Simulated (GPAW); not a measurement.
# Quasiparticle gap of ZrSe2 (P-3m1) in GPAW, part 2 of 2

Wanted: ground state, empty states, screening and self-energy for ZrSe2 (P-3m1).

GPAW 26.7.0; LDA and many-body steps on it, plane waves. Known limits of the many-body steps: not at the basis limit; no spin-orbit coupling; coarse k mesh.

So far. Step 3 (Bands along the symmetry lines): The gap is 0.279 eV, −0.007 eV from the run before at this level. Step 4 (Empty states on the mesh, 6×6×4 mesh, 506 bands): On this mesh the gap is 0.286 eV.

The database entry behind the starting cell differs from later determinations by our own check (c about 0.8 % long), so it need not match the best structure at ambient conditions.

### 5. Screening and self-energy, 6×6×4 mesh, 230 bands, screening to 120 eV

Now the one-shot GW correction: screening in the RPA, then the self-energy of the levels asked for.

This step: G0W0 on LDA, plane waves, PAW.

The input, run.py:

```python
import json
import numpy as np
from gpaw.mpi import world
from gpaw.response.g0w0 import G0W0

gw = G0W0('full.gpw',
    filename='gw',
    kpts=[0, 23],
    bands=(10, 14),
    ecut=120,
    nbands=230,
    integrate_gamma='WS',
    ppa=True)
gw.calculate()
res = {mode: {k: v for k, v in r.items() if k != 'sigma_eskwn'}
       for mode, r in gw.all_results.items()}

if world.rank == 0:
    with open('result.json', 'w') as f:
        json.dump(res, f, default=lambda x: x.tolist())
```

On the command line:

```console
mpirun -n 4 gpaw python run.py
```

Numbers of over 12 decimals in the logs are rounded to 6 here.

The log of the run:

```text
Using integrator: PointIntegrator
FrequencyGridDescriptor(from 0.000+0.000j to 0.000+27.211j eV, 2 points)
Nonperiodic BCs:  [False False False]
Using integrator: PointIntegrator
FrequencyGridDescriptor(from 0.000+0.000j to 0.000+27.211j eV, 2 points)
Nonperiodic BCs:  [False False False]
  ___  _ _ _
 |   || | | |
 | | || | | |
 |__ ||_____|
 |___|

BZ k-points: Symmetries present (total): 12

  [... matrices ...]
144 k-points: 6 x 6 x 4 Monkhorst-Pack grid + [1/12,1/12,1/8]
24 k-points in the irreducible part of the Brillouin zone
       k-points in crystal coordinates                weights
   0:     0.00000000    0.00000000    0.00000000          1/144
   1:     0.00000000    0.00000000    0.25000000          2/144
   2:     0.00000000    0.00000000    0.50000000          1/144
   3:     0.16666667    0.00000000   -0.25000000          6/144
   4:     0.16666667    0.00000000    0.00000000          6/144
   5:     0.16666667    0.00000000    0.25000000          6/144
   6:     0.16666667    0.00000000    0.50000000          6/144
   7:     0.33333333   -0.16666667    0.00000000          6/144
   8:     0.33333333   -0.16666667    0.25000000         12/144
   9:     0.33333333   -0.16666667    0.50000000          6/144
          ...
  23:     0.50000000    0.50000000    0.50000000          3/144

Distributing spins, k-points and bands (1 x 2 x 4) over 4 processes
Number of blocks: 1

Quasi particle states:
k-points (IBZ indices): [0, 23]
Band range: (10, 14)
  [... matrices ...]
Computational parameters:
Plane wave cut-off: 120 eV
Number of bands: 230
Coulomb cutoff: None
Broadening: 0.1 eV

fxc modes: GW
Kernel: RPA
Using Godby-Needs plasmon-pole approximation:
  Fitting energy: i*E0, E0 = 1.000 Hartree
Summing all q:

Calculating screened Coulomb potential
No Coulomb truncation
FrequencyGridDescriptor(from 0.000+0.000j to 0.000+27.211j eV, 2 points)
Removing empty qpoint cache files...

Calculating chi0 body with:
    Ground state adapter containing:
    Number of spins: 1
    Number of kpoints: 144
    Number of irreducible kpoints: 24
    Number of completely occupied states: 12
    Number of partially occupied states: 12
    Occupied states memory: 2.34375 M / cpu

    Linear response parametrization:
    q_c: [1.3877787807814457e-17, 1.3877787807814457e-17, 0.0]
    Number of frequency points: 2
    Planewave cutoff: 120.0
    Number of bands: 230
    Number of planewaves: 245
    Broadening (eta): 1e-06
    comm.size: 4
    kncomm.size: 4
    blockcomm.size: 1

    Memory estimate of potentially large arrays:
        chi0_wGG: 1.831818 M / cpu
Integrating chi0 body.

Symmetries of q_c:
    Direct symmetries (Uq -> q): 12
    Indirect symmetries (TUq -> q): 0
In total 12 allowed symmetries.

  [... matrices ...]
24 groups of equivalent kpoints. 83.333333% reduction.

Integral kind: response function
Integrating chi0 head and wings.

Symmetries of q_c:
    Direct symmetries (Uq -> q): 12
    Indirect symmetries (TUq -> q): 0
In total 12 allowed symmetries.

  [... matrices ...]
24 groups of equivalent kpoints. 83.333333% reduction.

Integral kind: response function wings

Calculating chi0 body with:
    Ground state adapter containing:
    Number of spins: 1
    Number of kpoints: 144
    Number of irreducible kpoints: 24
    Number of completely occupied states: 12
    Number of partially occupied states: 12
[... the further q-points ...]

Results:
f:      Occupation numbers
eps:     KS-eigenvalues [eV]
vxc:     KS vxc [eV]
exx:     Exact exchange [eV]
sigma:   Self-energies [eV]
dsigma:  Self-energy derivatives
Z:       Renormalization factors
qp:      QP-energies [eV]

k-point 0 (0): (0.000, 0.000, 0.000)                GW
band       f     eps     vxc     exx   sigma  dsigma       Z      qp
                                                                   GW
  10   1.000   5.303 -16.066 -17.461   1.184  -0.277   0.783   5.137
  11   1.000   5.353 -15.796 -17.313   1.296  -0.280   0.781   5.180
  12   0.000   6.321 -16.225 -10.600  -4.439  -0.289   0.776   7.240
  13   0.000   6.321 -16.225 -10.600  -4.439  -0.289   0.776   7.240

k-point 1 (23): (0.500, 0.500, 0.500)                GW
band       f     eps     vxc     exx   sigma  dsigma       Z      qp
                                                                   GW
  10   1.000   4.305 -15.476 -17.514   1.674  -0.284   0.779   4.021
  11   1.000   4.380 -15.356 -17.366   1.664  -0.288   0.777   4.112
  12   0.000   5.639 -14.785  -9.973  -3.911  -0.278   0.783   6.344
  13   0.000   7.775 -17.949 -10.989  -5.430  -0.303   0.767   8.949
```

Run time: 4 min. Hardware: 4 MPI ranks of Intel Xeon 6975P-C (Granite Rapids), shared host; peak memory 1.8 GiB.

Numbers from this step:

```yaml
g0w0_gap_on_the_points_computed: 1.164 eV
least_direct_g0w0_gap_on_the_computed_points: 2.061 eV
z_at_the_valence_top: 0.7814
z_at_the_conduction_bottom: 0.7825
starting_gap_on_the_mesh: 0.2860 eV
k_of_the_valence_top: 0, 0, 0
k_of_the_conduction_bottom: 0.5, 0.5, 0.5
```

The gap on the mesh goes from 0.29 eV to 1.16 eV, a correction of +0.88 eV.

Limits: finite bands, cutoff and mesh; no spin-orbit coupling; coarse k mesh. v1 is the top filled band, c1 the lowest empty one. The levels before and after the correction (eV, zero at the valence-band top of each column):

```
           conduction bottom  valence top
Kohn-Sham               0.29         0.00
     G0W0               1.16         0.00
```

```
                      level  energy (eV)
Kohn-Sham              Γ v2       -0.050
Kohn-Sham              Γ v1        0.000
Kohn-Sham           Γ c1-c2        0.968
Kohn-Sham  (0.5 0.5 0.5) v2       -1.048
Kohn-Sham  (0.5 0.5 0.5) v1       -0.972
Kohn-Sham  (0.5 0.5 0.5) c1        0.286
Kohn-Sham  (0.5 0.5 0.5) c2        2.422
     G0W0              Γ v2       -0.042
     G0W0              Γ v1        0.000
     G0W0           Γ c1-c2        2.061
     G0W0  (0.5 0.5 0.5) v2       -1.159
     G0W0  (0.5 0.5 0.5) v1       -1.068
     G0W0  (0.5 0.5 0.5) c1        1.164
     G0W0  (0.5 0.5 0.5) c2        3.769
```

### 6. Where the time went

Times are wall times on 4 MPI ranks of Intel Xeon 6975P-C (Granite Rapids), shared host, good to a factor of about two.

```
                          step   time  share  memory (GiB)
                  ground state  4.4 s    2 %          0.68
bands along the symmetry lines  6.3 s    2 %          0.77
      empty states on the mesh   19 s    7 %           1.8
     screening and self-energy  4 min   89 %           1.8
```

### 7. Outcome

* LDA gap: 0.28 eV, indirect
* G0W0 gap on the mesh: 1.16 eV
* GW settings: 6×6×4 mesh, 230 bands, screening to 120 eV, Godby-Needs plasmon pole
* known limits: not at the basis limit; no spin-orbit coupling; coarse k mesh

G0W0 moves the gap on the mesh from 0.29 eV to 1.16 eV (+0.88 eV), with Z of 0.78 and 0.78 at the edges. Only 2 of the mesh's irreducible points were corrected, so a valley elsewhere could overtake. The dearest step here is «screening and self-energy». Bands and cutoff are finite, so the gap is not at the basis limit. The miss can reach some tenths of an eV and take either sign; the mesh is an error of its own. These stock PAW sets were not made for GW; the filled d or f shell of Se lies in the frozen core, which bears on start and correction. In the G0W0 run levels were corrected at 2 k points alone, so a gap called «on the mesh» is the least over those, and an edge elsewhere would be missed. The 6×6×4 mesh is coarse for this cell, which bears on the long-range parts of exchange and screening. The many-body steps are scalar-relativistic: spin-orbit coupling is not in them.

[Paths, hosts, dates, memory and timing lines, banners, echoed tables and standing remarks are left out of the program output.]

[Logs are printed without paths, hosts, clocks, repeated set-up lines and the standing remarks that a program may print on its own settings, such as how far it seeks lower states.]

[Runs of the session that timed out or met a known fault of the program may be left out.]

[Hosts, paths, dates, database ids (printed as entryN), source tags and the programs' standing remarks are cut or masked in the printed files.]
